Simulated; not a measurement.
# Collinear magnetic orders of GdAl2Ge2

A self-consistent run ends on one state, which hangs on the start. Several orders of GdAl2Ge2 are therefore started and their energies compared.

Program: an electronic-structure code. Level of theory: PBE with U = 4.8 eV on Gd f; plane-wave spin-polarised DFT, collinear, default PAW files, self-consistent single point. Results are calculated unless marked as measured.

In doubt: couplings from runs with rigid moments are approximate, which bears on exchange couplings and what follows from them.

### Step 1. Starting point

It takes space group C2/m (No. 12, monoclinic). The conventional cell has a = 7.293 Å, b = 4.268 Å, c = 6.736 Å, α = 90.00°, β = 90.22°, γ = 90.00°. Gd has 6 Ge at 3.01 to 3.02 Å nearest. Al has 4 Ge at 2.53 to 2.56 Å nearest. Ge has 4 Al at 2.53 to 2.56 Å and 3 Gd at 3.01 to 3.02 Å nearest. Farther neighbours are not listed.

Structure file:

```cif
data_structure
_symmetry_space_group_name_H-M 'P 1'
_symmetry_Int_Tables_number 1
_cell_length_a 4.2252
_cell_length_b 4.2252
_cell_length_c 6.7364
_cell_angle_alpha 90.191
_cell_angle_beta 90.191
_cell_angle_gamma 60.675
_cell_volume 104.85
loop_
_atom_site_label
_atom_site_type_symbol
_atom_site_fract_x
_atom_site_fract_y
_atom_site_fract_z
_atom_site_occupancy
Gd1 Gd 0.00000 0.00000 0.50000 1
Al2 Al 0.33201 0.33201 0.85825 1
Al3 Al 0.66799 0.66799 0.14175 1
Ge4 Ge 0.33266 0.33266 0.23801 1
Ge5 Ge 0.66734 0.66734 0.76199 1
```

### Step 2. Order 1, typed as ferro +

A self-consistent run from these starting moments shows which magnetic state they lead to.

All moments start parallel, the simplest order.

File input.yaml:

```yaml
crystal:
  lattice:
    - [3.6466220802, -2.1341314476, 0.0]
    - [3.6466220802, 2.1341314476, 0.0]
    - [-0.0260516523, 0.0, 6.7363629076]
  atoms:
    - { symbol: Gd, position: [0.0, 0.0, 0.5], spin: 7.0 }
    - { symbol: Al, position: [0.33201399, 0.33201399, 0.85824804] }
    - { symbol: Al, position: [0.66798601, 0.66798601, 0.14175196] }
    - { symbol: Ge, position: [0.33265577, 0.33265577, 0.23800659] }
    - { symbol: Ge, position: [0.66734423, 0.66734423, 0.76199341] }
magnetization:
  spin_polarized: true
kpoints:
  mp_grid: { grid: [12, 12, 8] }
hamiltonian:
  xc: pbe
  hubbard:
    sites: [{ species: Gd, l: f, u_eff: 4.8 }]
    projectors: ortho-atomic
scf:
  occupations: { method: fermi_dirac, width: 0.1 }
  lower_state_search: "off"
checkpoint:
  write: ground.run
  compress: false
  write_wavefunctions: false
  write_every: 100000
```

Started as:

```console
$ dft run input.yaml --threads 4 --pin off --max-ram 8192MiB --backend cpu --events-out ev --progress --plain --runs-dir out
```

Numbers of over 12 decimals in the logs are rounded to 6 here.

The program printed:

```text
Engine: dft, x86_64-unknown-linux-gnu
Pseudopotentials: kind: paw
Pseudopotential: Gd, paw, valence charge 18, recommended cutoff 420 eV (normal), Gd.paw
Pseudopotential: Al, paw, valence charge 3, recommended cutoff 420 eV (normal), Al.paw
Pseudopotential: Ge, paw, valence charge 14, recommended cutoff 420 eV (normal), Ge.paw
Functional definition: PBE
  parameter kappa = 0.804
  parameter beta = 0.066725
  exchange = pbe_x(kappa = kappa, mu = beta*pi^2/3)
  correlation = pbe_c(beta = beta)
Crystal: 5 atoms, lattice volume = 104.850 Å³
Basis set: ecut = 420 eV, 2031 PW (Γ)
Bands: 36, of which v1, the nominal top of the filled ones, is band 26 counted from 1 (25 counted from 0)
Symmetry: 4 space group operations
Space group: C2/m (ITA 12), of the structure as read, at distance tolerance 4.7e-5 Å
Magnetic group: BNS 12.58 (UNI 65), of the structure as read, at distance tolerance 4.7e-5 Å
k-points: 320 of 1152
Non-local potential: Gd, projectors of the file, l = 0: 3, l = 1: 2, l = 2: 2, l = 3: 3
Non-local potential: Al, projectors of the file, l = 0: 2, l = 1: 2, l = 2: 1
Non-local potential: Ge, projectors of the file, l = 0: 2, l = 1: 2, l = 2: 3, l = 3: 1
PAW form: soft (Blöchl's): semilocal exchange-correlation on the pseudo side does not see the compensation charge
PAW one-centre angular grid: Gd, 590 points (default); XC on 64 Gauss nodes
PAW one-centre angular grid: Al, 110 points (default); XC on 64 Gauss nodes
PAW one-centre angular grid: Ge, 590 points (default); XC on 64 Gauss nodes
Initial density: superposition of atomic densities (chi_scale 0.1, normalization cell, long waves kept (reshape's long-wave potential 0.04 eV rms))
Starting moments: Σ|m| = 7 μB on 1 of 5 sites
Initial wavefunctions: pseudopotential atomic-orbital guess
Functional: x = pbe(κ = 0.804, μ = 0.219515), c = pbe(β = 0.066725)
SCF iter   1: F=—  HF=-18996.758448 eV  |F-HF|=—  |Δ(HF+E_count)|=         —  Δρ=1.66e-1 (↑1.36e-1 ↓1.66e-1)  dr2=2.94e0  dr2_m=2.16e1  M=7.577 μB ∫|m|=7.875 μB  β_m=1.00  ethr=3.10e-3  ⟨swp⟩=6.2  Hψ=93797  notcnv=0
preconditioner: auto → Kerker (q_TF=auto, 2.427 Å⁻¹)  [metal: Δε(μ)=0.010 eV  Ē_g=16.350 eV  σ=0.100 eV  W_gap=0.03  n_scr=22 (ndim 8)  ℏωp=25.6 eV  f_vac=0.000  D(μ)=1.45/eV (n_scr^D=2)]
spin=Collinear: Kerker preconditioning applied to the charge; magnetization (m = ρ↑ − ρ↓) channel mixes plain (no charge-response kernel on spin).
SCF iter   2: F=—  HF=-18992.755783 eV  |F-HF|=—  |Δ(HF+E_count)|=    4.00e0  Δρ=2.40e-2 (↑1.31e-2 ↓2.40e-2)  dr2=1.75e0  dr2_m=1.14e-1  M=7.329 μB ∫|m|=7.627 μB  β_m=0.30  ethr=3.10e-3  ⟨swp⟩=2.3  Hψ=51728  notcnv=0  defer=60
SCF iter   3: F=—  HF=-18996.269733 eV  |F-HF|=—  |Δ(HF+E_count)|=    3.51e0  Δρ=1.40e-2 (↑1.40e-2 ↓1.04e-2)  dr2=2.12e-1  dr2_m=1.23e-1  M=7.257 μB ∫|m|=7.531 μB  β_m=0.30  ethr=3.10e-3  ⟨swp⟩=2.2  Hψ=43822  notcnv=0  defer=56
SCF iter   4: F=—  HF=-18997.786199 eV  |F-HF|=—  |Δ(HF+E_count)|=    1.52e0  Δρ=9.89e-3 (↑9.89e-3 ↓7.30e-3)  dr2=2.97e-2  dr2_m=6.62e-2  M=7.241 μB ∫|m|=7.501 μB  β_m=0.30  ethr=4.08e-4  ⟨swp⟩=2.9  Hψ=48407  notcnv=0  defer=51
SCF iter   5: F=—  HF=-18998.483575 eV  |F-HF|=—  |Δ(HF+E_count)|=   6.97e-1  Δρ=7.03e-3 (↑7.03e-3 ↓4.53e-3)  dr2=1.41e-2  dr2_m=3.02e-2  M=7.232 μB ∫|m|=7.480 μB  β_m=0.30  ethr=5.71e-5  ⟨swp⟩=2.1  Hψ=45271  notcnv=0  defer=18
SCF iter   6: F=—  HF=-18998.825229 eV  |F-HF|=—  |Δ(HF+E_count)|=   3.42e-1  Δρ=3.86e-3 (↑3.86e-3 ↓3.58e-3)  dr2=3.24e-3  dr2_m=1.29e-2  M=7.227 μB ∫|m|=7.465 μB  β_m=0.30  ethr=2.70e-5  ⟨swp⟩=2.1  Hψ=43998  notcnv=0  defer=17
SCF iter   7: F=—  HF=-18998.993323 eV  |F-HF|=—  |Δ(HF+E_count)|=   1.68e-1  Δρ=2.68e-3 (↑2.68e-3 ↓2.45e-3)  dr2=1.43e-3  dr2_m=6.13e-3  M=7.219 μB ∫|m|=7.450 μB  β_m=0.30  ethr=6.23e-6  ⟨swp⟩=2.0  Hψ=42526  notcnv=0  defer=10
Mixer restart at iter 7: flushing history
spin-set hold released at iteration 7 (site moments contracting): the magnetisation degrees of freedom join the quasi-Newton model from the next iteration; the mixer history was flushed
SCF iter   8: F=—  HF=-18999.076869 eV  |F-HF|=—  |Δ(HF+E_count)|=   8.35e-2  Δρ=1.78e-3 (↑1.78e-3 ↓1.66e-3)  dr2=8.57e-4  dr2_m=2.74e-3  M=7.213 μB ∫|m|=7.437 μB  β_m=0.65  ethr=2.75e-6  ⟨swp⟩=2.0  Hψ=43059  notcnv=0  defer=8
SCF iter   9: F=—  HF=-18999.160966 eV  |F-HF|=—  |Δ(HF+E_count)|=   8.41e-2  Δρ=4.21e-4 (↑4.21e-4 ↓2.13e-4)  dr2=2.37e-4  dr2_m=7.21e-5  M=7.196 μB ∫|m|=7.399 μB  β_m=0.74  ethr=1.65e-6  ⟨swp⟩=2.1  Hψ=44311  notcnv=0  defer=8
SCF iter  10: F=—  HF=-18999.161054 eV  |F-HF|=—  |Δ(HF+E_count)|=   8.80e-5  Δρ=1.40e-4 (↑1.40e-4 ↓1.21e-4)  dr2=7.22e-5  dr2_m=7.07e-6  M=7.194 μB ∫|m|=7.394 μB  β_m=0.83  ethr=4.56e-7  ⟨swp⟩=2.0  Hψ=39225  notcnv=0  defer=8
SCF iter  11: F=—  HF=-18999.161087 eV  |F-HF|=—  |Δ(HF+E_count)|=   3.27e-5  Δρ=8.12e-5 (↑8.12e-5 ↓7.00e-5)  dr2=3.40e-5  dr2_m=9.88e-7  M=7.192 μB ∫|m|=7.390 μB  β_m=0.75  ethr=1.39e-7  ⟨swp⟩=2.0  Hψ=39141  notcnv=0  defer=8
SCF iter  12: F=—  HF=-18999.161086 eV  |F-HF|=—  |Δ(HF+E_count)|=   1.02e-6  Δρ=3.55e-5 (↑3.55e-5 ↓3.17e-5)  dr2=1.26e-5  dr2_m=1.95e-7  M=7.192 μB ∫|m|=7.388 μB  β_m=0.88  ethr=6.54e-8  ⟨swp⟩=2.0  Hψ=39396  notcnv=0  defer=8
SCF iter  13: F=—  HF=-18999.161091 eV  |F-HF|=—  |Δ(HF+E_count)|=   4.70e-6  Δρ=1.39e-5 (↑1.39e-5 ↓1.01e-5)  dr2=1.11e-6  dr2_m=2.55e-8  M=7.191 μB ∫|m|=7.387 μB  β_m=0.80  ethr=2.42e-8  ⟨swp⟩=2.0  Hψ=31751  notcnv=0  defer=8
SCF iter  14: F=—  HF=-18999.161091 eV  |F-HF|=—  |Δ(HF+E_count)|=   2.21e-7  Δρ=5.68e-6 (↑5.68e-6 ↓5.50e-6)  dr2=2.69e-7  dr2_m=7.23e-9  M=7.191 μB ∫|m|=7.387 μB  β_m=0.74  ethr=2.13e-9  ⟨swp⟩=2.0  Hψ=39997  notcnv=0  defer=8
SCF iter  15: F=-18999.161091 eV  HF=-18999.161091 eV  |F-HF|=1.50e-8  |Δ(HF+E_count)|=   9.15e-9  Δρ=2.39e-6 (↑2.27e-6 ↓2.39e-6)  dr2=3.26e-8  dr2_m=2.89e-9  M=7.191 μB ∫|m|=7.387 μB  ethr=1.92e-10  ⟨swp⟩=2.7  Hψ=45432  notcnv=0
SCF 1 converged in 15 iterations: F = -18999.161091 eV  dr2 = 3.26e-8
  greatest PAW one-centre occupation: 0.998 electrons in one spin orbital (limit 2), on the Gd atom at site 0 (counted from 0), in its partial waves of l = 0
SCF converged after 15 iterations
Magnetization: 7.1910 μB (29.5955 up, 22.4045 down)
Absolute magnetization: 7.3874 μB (∫|ρ↑−ρ↓|, with the PAW one-centre terms)
Spin contamination: 0.0423 ħ² per cell (⟨S²⟩ above its minimum at these occupations)
Per-site moments (μB) at R_I (Å): [(7.098738, 1.239844), (-0.00702733, 1.044471), (-0.00702733, 1.044471), (-0.021676, 1.044471), (-0.021676, 1.044471)]
Free energy (F): -18999.161091 eV
Harris-Foulkes:  -18999.161091 eV  (|F-HF|=1.50e-8)
Internal energy: -18999.113060 eV  (E = F + TS)
E sigma→0 (E₀):  -18999.137075 eV
Entropy (-TS):   -0.048031 eV (-9.606 meV/atom)
Fermi energy:    10.497569 eV
--- Per-component energies (eV) ---
  E_band       = -303.562164
  E_kinetic    = 675.838020
  E_local      = -7534.441416  (includes V_loc(G=0)·N_el)
  E_nonlocal   = 1142.265054
  E_hartree    = 3303.998260
  E_xc         = -466.671778
  E_vxc        = -443.847261  (∫ρ·V_xc dr)
  E_hubbard    = 0.098466  (on-site DFT+U / exact-exchange correction)
  E_vhub       = -16.667386  (the Hubbard potential's part of the band-sum identity)
  E_paw        = -11421.712868  (= ΣΔE_a)
  E_vpaw       = -734.695901  (= ΣTr[D̂ρ^β])
  E_aug_tail   = 0.000590  (compensation charges beyond the density's cutoff)
  E_ewald      = -4698.487387
  E_smearing   = -0.048031  (= −TS)
  E_closure    = 0.000000  (closes the sum)
  Σ components = -18999.161091   (vs F -18999.161091, Δ=0.00e0)
Occupation matrices written to <dir>
```

Elapsed: 31 s, on 4 threads of Intel Xeon 6975P-C (Granite Rapids), shared host; peak memory 2.1 GiB.

Site moment by atom:

```
atom  site moment (μB)
 Gd1              7.10
 Al2             -0.01
 Al3             -0.01
 Ge4             -0.02
 Ge5             -0.02
```

The run ends ferromagnetic, with moments up to 7.10 μB.

### Step 3. Start 2: antiferro q=(1/2,1/2,0) +−

Wavevectors q are in fractions of the reciprocal vectors of the first cell as typed.

Opposed moments come next; the k mesh has the same density, so that energies compare.

This order needs a doubled cell of 10 atoms.

input.yaml, the sections that differ from step 2:

```yaml
crystal:
  lattice:
    - [7.2932441604, -4.2682628952, 0.0]
    - [7.2932441604, 0.0, 0.0]
    - [-0.0260516523, 0.0, 6.7363629076]
  atoms:
    - { symbol: Gd, position: [0.0, 0.0, 0.5], spin: 7.0 }
    - { symbol: Gd, position: [0.5, 0.0, 0.5], spin: -7.0 }
    - { symbol: Al, position: [0.0, 0.33201399, 0.85824804] }
    - { symbol: Al, position: [0.5, 0.33201399, 0.85824804] }
    - { symbol: Al, position: [0.0, 0.66798601, 0.14175196] }
    - { symbol: Al, position: [0.5, 0.66798601, 0.14175196] }
    - { symbol: Ge, position: [0.0, 0.33265577, 0.23800659] }
    - { symbol: Ge, position: [0.5, 0.33265577, 0.23800659] }
    - { symbol: Ge, position: [0.0, 0.66734423, 0.76199341] }
    - { symbol: Ge, position: [0.5, 0.66734423, 0.76199341] }
kpoints:
  mp_grid: { grid: [6, 12, 8] }
# magnetization, hamiltonian, scf, checkpoint: as in step 2
```

The program printed:

```text
[...]
Crystal: 10 atoms, lattice volume = 209.699 Å³
Basis set: ecut = 420 eV, 4099 PW (Γ)
Bands: 71, of which v1, the nominal top of the filled ones, is band 52 counted from 1 (51 counted from 0)
[... 1 set-up line left out ...]
[...]
k-points: 176 of 576
[...]
Starting moments: Σ|m| = 14 μB on 2 of 10 sites
Starting magnetic order: antiferromagnet; a translation exchanges its spin sublattices: spin-degenerate at every k-point
[...]
SCF iter   1: F=—  HF=-37993.578940 eV  |F-HF|=—  |Δ(HF+E_count)|=         —  Δρ=1.52e-1 (↑1.52e-1 ↓1.52e-1)  dr2=5.86e0  dr2_m=4.33e1  M=0.000 μB ∫|m|=15.586 μB  β_m=1.00  ethr=3.10e-3  ⟨swp⟩=6.6  Hψ=48309  notcnv=0  defer=6
[...]
SCF iter  13: F=-37998.317943 eV  HF=-37998.317943 eV  |F-HF|=1.46e-8  |Δ(HF+E_count)|=   7.97e-8  Δρ=3.00e-6 (↑3.00e-6 ↓3.00e-6)  dr2=6.60e-8  dr2_m=6.66e-9  M=0.000 μB ∫|m|=14.684 μB  ethr=9.62e-11  ⟨swp⟩=1.9  Hψ=37395  notcnv=0
SCF 1 converged in 13 iterations: F = -37998.317943 eV  dr2 = 6.60e-8
[...]
SCF converged after 13 iterations
Magnetization: 0.0000 μB (52.0000 up, 52.0000 down)
Absolute magnetization: 14.6872 μB (∫|ρ↑−ρ↓|, with the PAW one-centre terms)
[...]
Per-site moments (μB) at R_I (Å): [(7.094962, 1.239844), (-7.094962, 1.239844), (0.000982948, 1.044471), (-0.000982948, 1.044471), (0.000982948, 1.044471), (-0.000982948, 1.044471), (0.000853009, 1.044471), (-0.000853009, 1.044471), (0.000853009, 1.044471), (-0.000853009, 1.044471)]
Free energy (F): -37998.317943 eV
[...]
Internal energy: -37998.220146 eV  (E = F + TS)
E sigma→0 (E₀):  -37998.269044 eV
Entropy (-TS):   -0.097797 eV (-9.780 meV/atom)
Fermi energy:    10.506242 eV
[...]
Occupation matrices written to <dir>
```

The job ended after 32 s (4 threads; peak memory 3.9 GiB).

Site moment by atom:

```
atom  site moment (μB)
 Gd1              7.09
 Gd2             -7.09
 Al3              0.00
 Al4              0.00
 Al5              0.00
 Al6              0.00
 Ge7              0.00
 Ge8              0.00
 Ge9              0.00
Ge10              0.00
```

The run ends antiferromagnetic, with moments up to 7.09 μB, 0.424 meV an atom above the first run in free energy.

### Step 4. Run 3 (antiferro q=(0,1/2,0) +−)

A self-consistent run from these starting moments shows which magnetic state they lead to.

This order needs a doubled cell of 10 atoms.

This run holds the same structure in another cell (a 8.450 → 4.225 Å, b 7.293 → 8.450 Å, γ 30.3 → 60.7°).

input.yaml, the sections that differ from step 3:

```yaml
crystal:
  lattice:
    - [3.6466220802, -2.1341314476, 0.0]
    - [7.2932441604, 4.2682628952, 0.0]
    - [-0.0260516523, 0.0, 6.7363629076]
  atoms:
    - { symbol: Gd, position: [0.0, 0.0, 0.5], spin: 7.0 }
    - { symbol: Gd, position: [0.0, 0.5, 0.5], spin: -7.0 }
    - { symbol: Al, position: [0.33201399, 0.166006995, 0.85824804] }
    - { symbol: Al, position: [0.33201399, 0.666006995, 0.85824804] }
    - { symbol: Al, position: [0.66798601, 0.333993005, 0.14175196] }
    - { symbol: Al, position: [0.66798601, 0.833993005, 0.14175196] }
    - { symbol: Ge, position: [0.33265577, 0.166327885, 0.23800659] }
    - { symbol: Ge, position: [0.33265577, 0.666327885, 0.23800659] }
    - { symbol: Ge, position: [0.66734423, 0.333672115, 0.76199341] }
    - { symbol: Ge, position: [0.66734423, 0.833672115, 0.76199341] }
kpoints:
  mp_grid: { grid: [12, 6, 8] }
# magnetization, hamiltonian, scf, checkpoint: as in step 3
```

The program printed:

```text
[...]
Crystal: 10 atoms, lattice volume = 209.699 Å³
Basis set: ecut = 420 eV, 4077 PW (Γ)
Bands: 71, of which v1, the nominal top of the filled ones, is band 52 counted from 1 (51 counted from 0)
Symmetry: 2 space group operations
[...]
k-points: 292 of 576
[...]
Starting moments: Σ|m| = 14 μB on 2 of 10 sites
[...]
Free energy (F): -37998.319502 eV
[...]
Internal energy: -37998.222384 eV  (E = F + TS)
E sigma→0 (E₀):  -37998.270943 eV
Entropy (-TS):   -0.097118 eV (-9.712 meV/atom)
Fermi energy:    10.505301 eV
[...]
Occupation matrices written to <dir>
[key lines of the parts left out:]
SCF converged after 13 iterations
Magnetization: 0.0000 μB (52.0000 up, 52.0000 down)
```

Run time: 52 s. Hardware: 4 threads; peak memory 5.9 GiB; 3.4 min of CPU time.

Site moment by atom:

```
atom  site moment (μB)
 Gd1              7.10
 Gd2             -7.10
 Al3              0.00
 Al4              0.00
 Al5              0.00
 Al6              0.00
 Ge7              0.00
 Ge8              0.00
 Ge9              0.00
Ge10              0.00
```

The run ends antiferromagnetic, with moments up to 7.10 μB, 0.268 meV an atom above the first run in free energy.

### Step 5. Energies of the orders

Lowest of the starts tried; no proof of the ground state. Ranking, by row:

```
               typed order        final state  order kept  energy over the lowest (meV an atom)  energy (meV a magnetic atom)  largest moment (μB)  net moment (μB a cell)  atoms
                   ferro +      ferromagnetic         yes                                     0                             0                7.099                   7.191      5
  antiferro q=(0,1/2,0) +-  antiferromagnetic         yes                                 0.268                          1.34                7.097                       0     10
antiferro q=(1/2,1/2,0) +-  antiferromagnetic         yes                                 0.424                         2.119                7.095                       0     10
```

### Step 6. Do the couplings give these energies?

Couplings from a run on the lowest state (rigid moments), for some of the shells:

```
 pair  distance (Å)  mean J (meV)  range within the shell (meV)
Gd–Gd          4.23         0.149                             0
Gd–Gd          4.27        0.0462                             0
Gd–Gd          6.74         0.199                             0
Gd–Gd          7.29        -0.119                             0
Gd–Gd          7.37       -0.0202                             0
Gd–Gd          7.94        0.0992                             0
Gd–Gd          7.96         0.108                             0
Gd–Gd          7.97         0.107                             0
Gd–Gd          8.45        -0.106                             0
Gd–Gd          8.54        -0.101                             0
Gd–Gd          9.91       -0.0278                             0
Gd–Gd          9.95        -0.101                             0
Gd–Gd          9.97       -0.0919                             0
Gd–Gd          9.99       -0.0284                             0
Gd–Gd         10.79       -0.0215                             0
Gd–Gd         10.82       -0.0254                             0
Gd–Gd         10.87       -0.0237                             0
Gd–Gd         11.15        0.0361                             0
```

With E = −Σ J e·e over ordered pairs, summed pair by pair out to 11.23 Å, the orders cost (meV a magnetic atom):

```
               typed order  self-consistent  from the couplings
                   ferro +              0.0                 0.0
  antiferro q=(0,1/2,0) +-              1.3                 1.4
antiferro q=(1/2,1/2,0) +-              2.1                 2.0
```

### Step 7. Outcome

- lowest state found: ferromagnetic (typed ferro +)
- largest site moment in that state: 7.10 μB
- net moment a cell in that state: 7.19 μB
- next state: antiferromagnetic, 1.34 meV a magnetic atom higher

**Reading.** Of the runs that finished, the ferromagnetic state from the start «ferro +» lies lowest, with moments up to 7.10 μB, 1.3 meV a magnetic atom below the next, an antiferromagnetic state. The two lowest states lie so close that the mesh, the functional or spin–orbit coupling could swap them. The moments on Gd change by no more than 1 % between the orders, so they keep their size. A coupling run on the lowest state with moments reads a negative rotation (-1.0 meV a cell at q = (0.25, 0.25, 0.00) of its cell, a point of a coarse mesh), so another order, collinear or not, may lie lower; for orders in the ranking the self-consistent energies outweigh this reading. The couplings rank the orders as the self-consistent runs do; the largest miss is 0.106 meV, on an order at 2.12 meV. These are free energies at a smearing of 0.1 eV.

Caveats: Only free energies at a smearing of 0.1 eV are compared; with states at the Fermi level the differences shift at zero width. Only the starts of this study were tried, which is no proof of the ground state: further patterns and wavevectors are not in the ranking. The cell is a computed entry of a database, at its computed volume; whether it is the phase that this substance takes at low temperature was not checked, so the results belong to this structure alone. The program's own search for lower states was off in the run that this rests on. The 4f shell is half filled, so it carries no orbital moment to first order.

[Logs and program files are shortened in this print: banners, set-up blocks, solver, clock and traceback lines can be left out without a mark of their own.]

[Logs are printed without paths, hosts, clocks, repeated set-up lines and the standing remarks that a program may print on its own settings, such as how far it seeks lower states.]

[Hosts, paths, dates, database ids (printed as entryN), source tags and the programs' standing remarks are cut or masked in the printed files.]

[Where a cell is said to come from a database of computed structures, the database is the Materials Project.]
